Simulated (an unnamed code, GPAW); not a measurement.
# RbS3I (model structure): what the settings do to the optical spectrum

Aim: to see which settings the spectrum of RbS3I (model structure) depends on. The structure is a model built here, which may or may not match a known phase. It was built so: All K replaced by Rb and O replaced by S in the R3m structure of KIO3. The cell is first relaxed with the unnamed code.

Calculated with GPAW 26.7.0; DFT, PBE, plane-wave PAW (GPAW data sets), scalar-relativistic, RPA, optical limit.

This is a report of a sequence of runs, with most program output left out.

**1. Set-up**

Symmetry: R3m, No. 160, trigonal system. The conventional cell has a = 7.755 Å, b = 7.755 Å, c = 9.694 Å, α = 90.00°, β = 90.00°, γ = 120.00°. I has 3 S at 2.19 Å and 7 Rb at 4.73 to 4.79 Å nearest. Rb has 12 S at 3.69 to 4.25 Å and 7 I at 4.73 to 4.79 Å nearest. Nearest to S lie 1 I at 2.19 Å and 4 Rb at 3.69 to 4.25 Å. All K replaced by Rb and O replaced by S in the R3m structure of KIO3. Farther neighbours and most contacts between anions are not listed.

**2. Relaxation**

The structure was built or cut out here, so it is relaxed before any spectrum is computed.

This step: DFT, PBE, plane-wave PAW, default files, scalar-relativistic, relaxation (unnamed code).

input.yaml

```yaml
crystal:
  lattice:
    - [3.8777219995, 2.2388038403, 3.23131267]
    - [-3.8777219995, 2.2388038403, 3.23131267]
    - [0.0, -4.4776076805, 3.23131267]
  atoms:
    - { symbol: I, position: [0.5, 0.5, 0.5] }
    - { symbol: Rb, position: [0.0093, 0.0093, 0.0093] }
    - { symbol: S, position: [0.1072, 0.5442, 0.5442] }
    - { symbol: S, position: [0.5442, 0.5442, 0.1072] }
    - { symbol: S, position: [0.5442, 0.1072, 0.5442] }
kpoints:
  mp_grid: { grid: [4, 4, 4] }
scf:
  occupations: { method: fermi_dirac, width: 0.05 }
hamiltonian:
  xc: pbe
output:
  forces: true
  stress: true
relax:
  f_tol: 0.02
  max_steps: 50
  cell: {}
```

Run with:

```sh
> dft run input.yaml --threads 1 --pin off --max-ram 4096MiB --backend cpu --events-out ev --progress --plain --runs-dir out
```

Elapsed: 66 s, on 1 thread of Arm Neoverse V1, shared host; peak memory 0.37 GiB.

Relaxation path:

```csv
step,energy less that of the first step (eV),largest force component (eV/Å),pressure (GPa),volume (Å³)
1,0.0000,2.6475,5.63,168.32
2,-0.6368,0.0695,-0.25,172.34
3,-0.6869,0.0466,-0.19,170.53
4,-0.7682,0.1337,0.38,164.35
5,-0.7850,0.1642,0.62,163.31
6,-0.7950,0.0255,0.13,167.22
7,-0.7960,0.0170,0.00,168.94
8*,-0.7989,0.0170,0.04,168.94
9,-0.7997,0.0137,-0.03,170.78
10,-0.7998,0.0109,0.00,171.20
11*,-0.7999,0.0109,0.00,171.20
```

Relaxation steps marked * repeat the geometry before them on a plane-wave basis chosen anew for their cell, so energy and pressure can jump there.

The run keeps the 6 symmetry operations that it works with, so distortions that break them were not tested.

```csv
cell as run,before,after,change
a (Å),5.522,5.630,+2.0 %
b (Å),5.522,5.630,+2.0 %
c (Å),5.522,5.630,+2.0 %
α (°),89.22,80.04,-10.3 %
β (°),89.22,80.04,-10.3 %
γ (°),89.22,80.04,-10.3 %
volume (Å³/atom),33.66,34.24,+1.7 %
```

The atoms that moved most (Å, as changes of fractional coordinates times the final cell):

```csv
atom,dx,dy,dz,length
S3,-0.303,-0.175,0.086,0.361
S5,0.303,-0.175,0.086,0.361
S4,0.000,0.350,0.086,0.361
I1,0.000,0.000,-0.194,0.194
Rb2,0.000,0.000,-0.065,0.065
```

The relaxed structure:

```
I Rb S
1.0
     3.62027    2.09017    3.77085
    -3.62027    2.09017    3.77085
     0.00000   -4.18033    3.77085
I Rb S
1 1 3
Direct
  0.48285 0.48285 0.48285
  0.00357 0.00357 0.00357
  0.05894 0.57977 0.57977
  0.57977 0.57977 0.05894
  0.57977 0.05894 0.57977
```

The relaxation ends with a largest force component of 0.011 eV/Å and a pressure of 0.00 GPa.

**3. Ground state**

The self-consistent density comes first; it also tells whether there is a gap, which decides the occupations and the need for a Drude term.

This step: DFT, PBE, plane-wave PAW (GPAW data sets), scalar-relativistic, ground state (GPAW 26.7.0).

gs.py

```python
from ase import Atoms
from ase.dft.bandgap import bandgap
from gpaw import GPAW, PW, FermiDirac

atoms = Atoms(['I', 'Rb', 'S', 'S', 'S'],
              cell=[[3.620273025166, 2.090165605620, 3.770849145800],
                    [-3.620273025166, 2.090165605620, 3.770849145800],
                    [0.000000000000, -4.180331211239, 3.770849145800]],
              scaled_positions=[[0.482853430900, 0.482853430900, 0.482853430900],
                                [0.003569541100, 0.003569541100, 0.003569541100],
                                [0.058937578800, 0.579769724600, 0.579769724600],
                                [0.579769724600, 0.579769724600, 0.058937578800],
                                [0.579769724600, 0.058937578800, 0.579769724600]],
              pbc=[True, True, True])
atoms.calc = GPAW(mode=PW(500), xc='PBE', kpts={'size': (4, 4, 4), 'gamma': True},
                  occupations=FermiDirac(0.05), maxiter=150, txt='gs.txt')
print('energy (eV)', atoms.get_potential_energy())
print('Fermi level (eV)', atoms.calc.get_fermi_level())
print('valence electrons', atoms.calc.get_number_of_electrons())
print('gap (eV)', bandgap(atoms.calc, output=None)[0])
print('direct gap (eV)', bandgap(atoms.calc, direct=True, output=None)[0])
atoms.calc.write('gs.gpw')
```

Run with:

```sh
> OMP_NUM_THREADS=1 python gs.py
```

This step gave:

- energy: -14.40 eV
- Fermi energy: 2.203 eV
- gap on the k-mesh: 0.4054 eV
- direct gap on the mesh: 0.4054 eV
- electrons: 34

There is a gap, 0.41 eV on this mesh (points off the mesh can give less), so no carriers' term is needed.

**4. Bands for the response**

The response needs many more empty bands than the density does.

This step: DFT, PBE, plane-wave PAW (GPAW data sets), scalar-relativistic, bands at fixed density (GPAW 26.7.0).

nscf.py

```python
from ase.dft.bandgap import bandgap
from gpaw import GPAW, FermiDirac

calc = GPAW('gs.gpw').fixed_density(kpts={'size': (6, 6, 6), 'gamma': True}, nbands=78, convergence={'bands': 72},
                                    occupations=FermiDirac(0.001), txt='nscf.txt')
print('gap (eV)', bandgap(calc, output=None)[0])
print('direct gap (eV)', bandgap(calc, direct=True, output=None)[0])
print('top band over the Fermi level (eV)', min(calc.get_eigenvalues(kpt=k)[71] for k in range(len(calc.get_ibz_k_points()))) - calc.get_fermi_level())
calc.write('full.gpw', mode='all')
```

Run with:

```sh
> OMP_NUM_THREADS=1 python nscf.py
```

**5. Dielectric function, RPA**

Transitions between filled and empty bands, summed over the zone, give the optical response, so mesh, band count and broadening shape it.

The induced potential is part of this response.

This step: DFT, PBE, plane-wave PAW (GPAW data sets), scalar-relativistic, RPA, optical limit (GPAW 26.7.0).

df.py

```python
from gpaw.response.df import DielectricFunction

df = DielectricFunction('full.gpw', frequencies={'type': 'nonlinear', 'domega0': 0.03, 'omega2': 8},
                        ecut=60,
                        eta=0.15,
                        nbands=72,
                        txt='df.txt')
for direction in ['x', 'z']:
    df.get_dielectric_function(xc='RPA', direction=direction, filename=f'df_{direction}.csv')
```

Run with:

```sh
> OMP_NUM_THREADS=1 python df.py
```

Read-outs, printed or worked out from the files:

| Property | Result |
| --- | --- |
| electronic dielectric constant ε∞, mean over x, y and z (by symmetry where fewer were run) | 6.938 |

Sum at mesh points, not converged in k; values under the direct gap are tails of Lorentzian lines. Im ε against photon energy; read off at these points:

```csv
photon energy (eV),E ∥ x,E ∥ z
0.00,0,0
0.50,0.965,0.103
1.00,2.20,0.723
1.50,4.05,1.43
2.00,6.01,2.21
2.39,6.56,2.85
2.50,6.48,2.89
3.00,5.14,2.16
3.50,3.15,1.48
4.00,2.04,0.722
4.50,1.71,0.521
5.00,1.59,0.528
5.50,1.34,1.10
6.00,1.98,1.86
6.50,2.46,1.56
7.00,4.11,2.61
7.10,4.21,2.84
7.38,4.00,3.28
7.50,3.84,3.06
8.00,3.06,2.27
8.50,2.72,1.72
9.00,2.79,1.36
9.50,2.63,1.87
10.00,2.11,1.89
10.50,1.98,1.95
11.00,1.56,1.88
11.50,1.31,1.69
12.00,1.03,1.35
12.50,0.981,1.30
13.00,0.927,1.29
13.50,0.876,1.20
14.00,0.872,1.24
14.50,0.788,1.31
15.00,0.820,1.26
15.50,0.795,1.11
16.00,0.771,1.06
16.50,0.765,0.850
17.00,0.740,0.813
17.50,0.639,0.691
18.00,0.623,0.687
18.50,0.590,0.725
19.00,0.543,0.672
19.50,0.544,0.678
20.00,0.582,0.709
20.50,0.536,0.687
21.00,0.484,0.604
21.50,0.439,0.505
```

The most distinct maxima of the Im ε (E ∥ x) lie at 2.39 and 7.10 eV, the highest at 2.39 eV. 

**6. ALDA kernel**

ALDA on top of RPA lets exchange and correlation respond too.

This step: DFT, PBE, plane-wave PAW (GPAW data sets), scalar-relativistic, linear-response TDDFT with the ALDA kernel, optical limit (GPAW 26.7.0).

df.py: that of step 5 with these lines changed.

```diff
@@ -8,2 +8,2 @@
 for direction in ['x', 'z']:
-    df.get_dielectric_function(xc='RPA', direction=direction, filename=f'df_{direction}.csv')
+    df.get_dielectric_function(xc='ALDA', direction=direction, filename=f'df_{direction}.csv')
```

Run with:

```sh
> OMP_NUM_THREADS=1 python df.py
```

This step gave:

```
electronic dielectric constant ε∞, mean over x, y and z (by symmetry where fewer were run) : 7.290
```

The runs together, line E ∥ x. The Im ε, E ∥ x by photon energy; read off at these points:

```csv
photon energy (eV),base run,ALDA kernel
0.0,0,0
1.0,2.20,2.33
2.0,6.01,6.33
2.4,6.56,6.98
3.0,5.14,5.29
4.0,2.04,2.26
5.0,1.59,1.50
6.0,1.98,2.58
7.0,4.11,4.91
8.0,3.06,3.32
9.0,2.79,2.79
10.0,2.11,1.96
11.0,1.56,1.45
12.0,1.03,1.01
13.0,0.927,0.946
14.0,0.872,0.942
15.0,0.820,0.930
16.0,0.771,0.813
17.0,0.740,0.755
18.0,0.623,0.639
19.0,0.543,0.572
20.0,0.582,0.620
21.0,0.484,0.492
```

ε∞ goes from 6.94 to 7.29.

**7. Summary of results**

```
electronic dielectric constant ε∞, mean over x, y and z (by symmetry where fewer were run) (RPA) : 6.94
```

In words: ε∞ moves in “ALDA kernel” (+5 %). On the mesh the gap is 0.41 eV and the least direct gap 0.41 eV. In the base spectrum excitons and phonon-assisted transitions are missing; PBE gaps are as a rule too small, which pulls the onset down and ε∞ up. Spin-orbit coupling is left out although heavy atoms are present. In the base run the sum runs over mesh points 0.19 Å⁻¹ apart with no interpolation, so peaks are partly noise of the mesh; over so small a direct gap single mesh points weigh heavily, so ε∞, n and their changes from run to run can be far off.

[Machine, clock and banner lines and Python warnings are left out of the logs.]

[Logs are printed without paths, hosts, clocks, repeated set-up lines and the standing remarks that a program may print on its own settings, such as how far it seeks lower states.]

[Hosts, paths, dates, database ids (printed as entryN), source tags and the programs' standing remarks are cut or masked in the printed files.]
